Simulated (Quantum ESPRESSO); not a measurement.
## ZrO2 (Cubic zirconia): a worked LO-TO splitting

How high does the longitudinal optical mode of ZrO2 (Cubic zirconia) lie, given the transverse one, the Born charge and ε∞?

Program: Quantum ESPRESSO 7.5. Level of theory: DFT LDA, scalar-relativistic, plane waves, GBRV ultrasoft pseudopotentials. Results are calculated unless marked as measured.

The database entry behind the starting cell differs from later determinations by our own check (about 0.5 % short), so it need not match the best structure at ambient conditions.

**1. The relaxed structure**

The structure is cubic, space group Fm-3m (No. 225). The conventional cell has a = 5.029 Å, b = 5.029 Å, c = 5.029 Å, α = 90.00°, β = 90.00°, γ = 90.00°. Nearest to Zr lie 8 O at 2.18 Å. O has 4 Zr at 2.18 Å nearest. Farther neighbours and most contacts between anions are not listed.

Coordinates:

```cif
data_structure
_symmetry_space_group_name_H-M 'Fm-3m'
_symmetry_Int_Tables_number 225
_cell_length_a 5.0290
_cell_length_b 5.0290
_cell_length_c 5.0290
_cell_angle_alpha 90.000
_cell_angle_beta 90.000
_cell_angle_gamma 90.000
_cell_volume 127.19
loop_
_atom_site_label
_atom_site_type_symbol
_atom_site_symmetry_multiplicity
_atom_site_Wyckoff_symbol
_atom_site_fract_x
_atom_site_fract_y
_atom_site_fract_z
_atom_site_occupancy
Zr1 Zr 4 a 0.00000 0.00000 0.00000 1
O1 O 8 c 0.75000 0.25000 0.75000 1
```

This is the cell after its relaxation at this level of theory, not the database cell from which that began.

**2. What the response run gave**

A linear-response run on the relaxed cell, with the response to an electric field; only its zone-centre results are used. Cutoff 55 Ry, k mesh 8×8×8.

The program printed:

```text
[banners, grids, parts of the stress and lines that vanish by symmetry left out]
Program PHONON v.7.5
     Reading xml data from directory:

[...]
Exchange-correlation= PZ
                           (   1   1   0   0   0   0   0)
[...]
kinetic-energy cut-off    =      55.0000  Ry
     charge density cut-off    =     440.0000  Ry
     convergence threshold     =      1.0E-18
[...]
Exchange-correlation= PZ
                           (   1   1   0   0   0   0   0)
[...]
q = (   0.0000000   0.0000000   0.0000000 )
     49 Sym.Ops. (with q -> -q+G )
     G cutoff =  503.3018  (  33487 G-vectors)     FFT grid: ( 45, 45, 45)
     G cutoff =  251.6509  (  11791 G-vectors)  smooth grid: ( 32, 32, 32)
     number of k points=    29
[...]
Mode symmetry, O_h (m-3m)  point group:
[...]
Dielectric constant
[...]
End of electric fields calculation
          Dielectric constant in cartesian axis
          (       5.803493641      -0.000000000       0.000000000 )
          (       0.000000000       5.803493641       0.000000000 )
          (      -0.000000000      -0.000000000       5.803493641 )
          Effective charges (d Force / dE) in cartesian axis without acoustic sum rule applied (asr)
           atom    1  Zr    Mean Z*:        5.74332
      Ex  (        5.74332        0.00000       -0.00000 )
      Ey  (        0.00000        5.74332        0.00000 )
      Ez  (        0.00000       -0.00000        5.74332 )
           atom    2  O     Mean Z*:       -2.87093
      Ex  (       -2.87093        0.00000        0.00000 )
      Ey  (        0.00000       -2.87093       -0.00000 )
      Ez  (       -0.00000       -0.00000       -2.87093 )
           atom    3  O     Mean Z*:       -2.87093
      Ex  (       -2.87093        0.00000        0.00000 )
      Ey  (        0.00000       -2.87093       -0.00000 )
      Ez  (        0.00000       -0.00000       -2.87093 )
          Effective charges Sum: Mean:        0.00147
[...]
Effective charges (d Force / dE) in cartesian axis with asr applied:
           atom    1  Zr    Mean Z*:        5.74283
[...]
atom    2  O     Mean Z*:       -2.87142
[...]
atom    3  O     Mean Z*:       -2.87142
[...]
Representation #   1 modes #   1   2   3
[...]
End of self-consistent calculation
     Convergence has been achieved
     Representation #   2 modes #   4   5   6
[...]
End of self-consistent calculation
     Convergence has been achieved
     Representation #   3 modes #   7   8   9
[...]
End of self-consistent calculation
     Convergence has been achieved
[...]
Dielectric constant in cartesian axis
          (       5.803493641      -0.000000000       0.000000000 )
          (       0.000000000       5.803493641       0.000000000 )
          (      -0.000000000      -0.000000000       5.803493641 )
          Effective charges (d Force / dE) in cartesian axis without acoustic sum rule applied (asr)
           atom    1  Zr    Mean Z*:        5.74332
      Ex  (        5.74332        0.00000       -0.00000 )
      Ey  (        0.00000        5.74332        0.00000 )
      Ez  (        0.00000       -0.00000        5.74332 )
           atom    2  O     Mean Z*:       -2.87093
      Ex  (       -2.87093        0.00000        0.00000 )
      Ey  (        0.00000       -2.87093       -0.00000 )
      Ez  (       -0.00000       -0.00000       -2.87093 )
           atom    3  O     Mean Z*:       -2.87093
      Ex  (       -2.87093        0.00000        0.00000 )
      Ey  (        0.00000       -2.87093       -0.00000 )
      Ez  (        0.00000       -0.00000       -2.87093 )
          Effective charges Sum: Mean:        0.00147
[...]
Effective charges (d Force / dE) in cartesian axis with asr applied:
           atom    1  Zr    Mean Z*:        5.74283
[...]
atom    2  O     Mean Z*:       -2.87142
[...]
atom    3  O     Mean Z*:       -2.87142
[...]
q = (    0.000000000   0.000000000   0.000000000 )
[...]
freq (    1) =      -0.266560 [THz] =      -8.891500 [cm-1]
     freq (    2) =      -0.266560 [THz] =      -8.891500 [cm-1]
     freq (    3) =      -0.266560 [THz] =      -8.891500 [cm-1]
     freq (    4) =       7.915501 [THz] =     264.032708 [cm-1]
     freq (    5) =       7.915501 [THz] =     264.032708 [cm-1]
     freq (    6) =       7.915501 [THz] =     264.032708 [cm-1]
     freq (    7) =      17.442011 [THz] =     581.802872 [cm-1]
     freq (    8) =      17.442011 [THz] =     581.802872 [cm-1]
     freq (    9) =      17.442011 [THz] =     581.802872 [cm-1]
[...]
Mode symmetry, O_h (m-3m)  point group:
     freq (   1-   3) =         -8.9  [cm-1]   --> T_1u G_15  G_4- I
     freq (   4-   6) =        264.0  [cm-1]   --> T_1u G_15  G_4- I
     freq (   7-   9) =        581.8  [cm-1]   --> T_2g G_25' G_5+ R

   JOB DONE.
```

```tsv
quantity	value
cell volume Ω (Å³)	31.797
mass of Zr (u)	91.224
mass of O (u)	15.999
Born charge of Zr, raw (e)	5.743
Born charge of O, raw (e)	-2.871
ε∞	5.803
ω(TO) after the sum rule (cm⁻¹)	264.3
```

**3. The calculation**

The charges must sum to zero over the cell; taking off their mean, 0.001 e, leaves Z* = 5.743 e on Zr. In the polar mode Zr moves against the two O, so the reduced mass is μ = 91.22 × 32.00 / 123.22 = 23.689 u.

A longitudinal wave builds up a field that adds to the restoring force: ω(LO)² = ω(TO)² + 4π Z*² / (μ Ω ε∞), in Hartree atomic units. With μ = 43182 electron masses and Ω = 214.58 bohr³ the second term is 7.7068e-06 Ha², or 371231 cm⁻² (1 Ha = 219474.6 cm⁻¹).

So ω(LO) = √(69854 + 371231) = 664.1 cm⁻¹, and by the Lyddane-Sachs-Teller relation ε₀ = ε∞ (ω(LO)/ω(TO))² = 36.65.

**4. Check against the program**

The analysis program adds the same non-analytic term to the full matrix, here for q along (1 0 0).

The program printed:

```text
[banners, grids, parts of the stress and lines that vanish by symmetry left out]
[banner, memory and clock lines left out]
Program DYNMAT v.7.5

     Reading Dynamical Matrix from file g.dyn
     ...Force constants read
     ...epsilon and Z* read

     Polarizability (A^3 units)
     multiply by 0.384443 for Clausius-Mossotti correction
        12.154554    0.000000   -0.000000
        -0.000000   12.154554   -0.000000
         0.000000    0.000000   12.154554

     IR activities are in (D/A)^2/amu units

# mode   [cm-1]    [THz]      IR
    1     -0.00   -0.0000    0.0000
    2      0.00    0.0000    0.0000
[...]
8    581.96   17.4466    0.0000
    9    664.15   19.9106   32.1201

[end of the log left out, with the tail of the file of modes that dynmat.x writes under the same name]
```

ε₀ comes from the program's run without a direction of q.

```tsv
quantity	by hand	program
ω(LO) (cm⁻¹)	664.1	664.1
ε₀	36.65	36.64
```

**5. Outcome**

```
TO mode                    : 264.3 cm⁻¹
LO mode                    : 664.1 cm⁻¹
static dielectric constant : 36.64
```

What this shows: The LO mode of ZrO2 (Cubic zirconia) lies at 664 cm⁻¹, 400 cm⁻¹ above the TO mode; the formula meets the program within 0.1 cm⁻¹, as it must for a cubic crystal with one polar mode. ω(LO)² − ω(TO)² goes with Z*²/ε∞: an error of 5 % in ε∞ would move the LO mode by 13.4 cm⁻¹, and semilocal functionals tend to overestimate ε∞. These are harmonic values at zero temperature, at the volume of this functional, for the structure held cubic; stability elsewhere in the zone is no part of this calculation.

Wall times in the study that this comes from, which may hold more runs than are used here (LDA, ZrO2, 3 atoms, k-mesh 8×8×8, cutoff 55 Ry), on shared hosts:

| program | run | hardware | runs | wall time |
| --- | --- | --- | --- | --- |
| Quantum ESPRESSO's pw.x | SCF | 4 MPI ranks of AMD EPYC 7B13 (Zen 3) | 1 | 6.4 s |
| Quantum ESPRESSO's ph.x | phonons by linear response | 4 MPI ranks of AMD EPYC 7B13 (Zen 3) | 1 | 81 s |
| Quantum ESPRESSO's dynmat.x | zone-centre modes, IR and Raman | 1 thread of AMD EPYC 7B13 (Zen 3) | 2 | 0.6 to 0.61 s each |

Each time is that of one step. Some steps read the files of earlier runs, which need not all be listed here.

[Host names and launcher messages were left out of these logs when they were recorded.]

[Logs are printed without paths, hosts, clocks, repeated set-up lines and the standing remarks that a program may print on its own settings, such as how far it seeks lower states.]

[Hosts, paths, dates, database ids (printed as entryN), source tags and the programs' standing remarks are cut or masked in the printed files.]
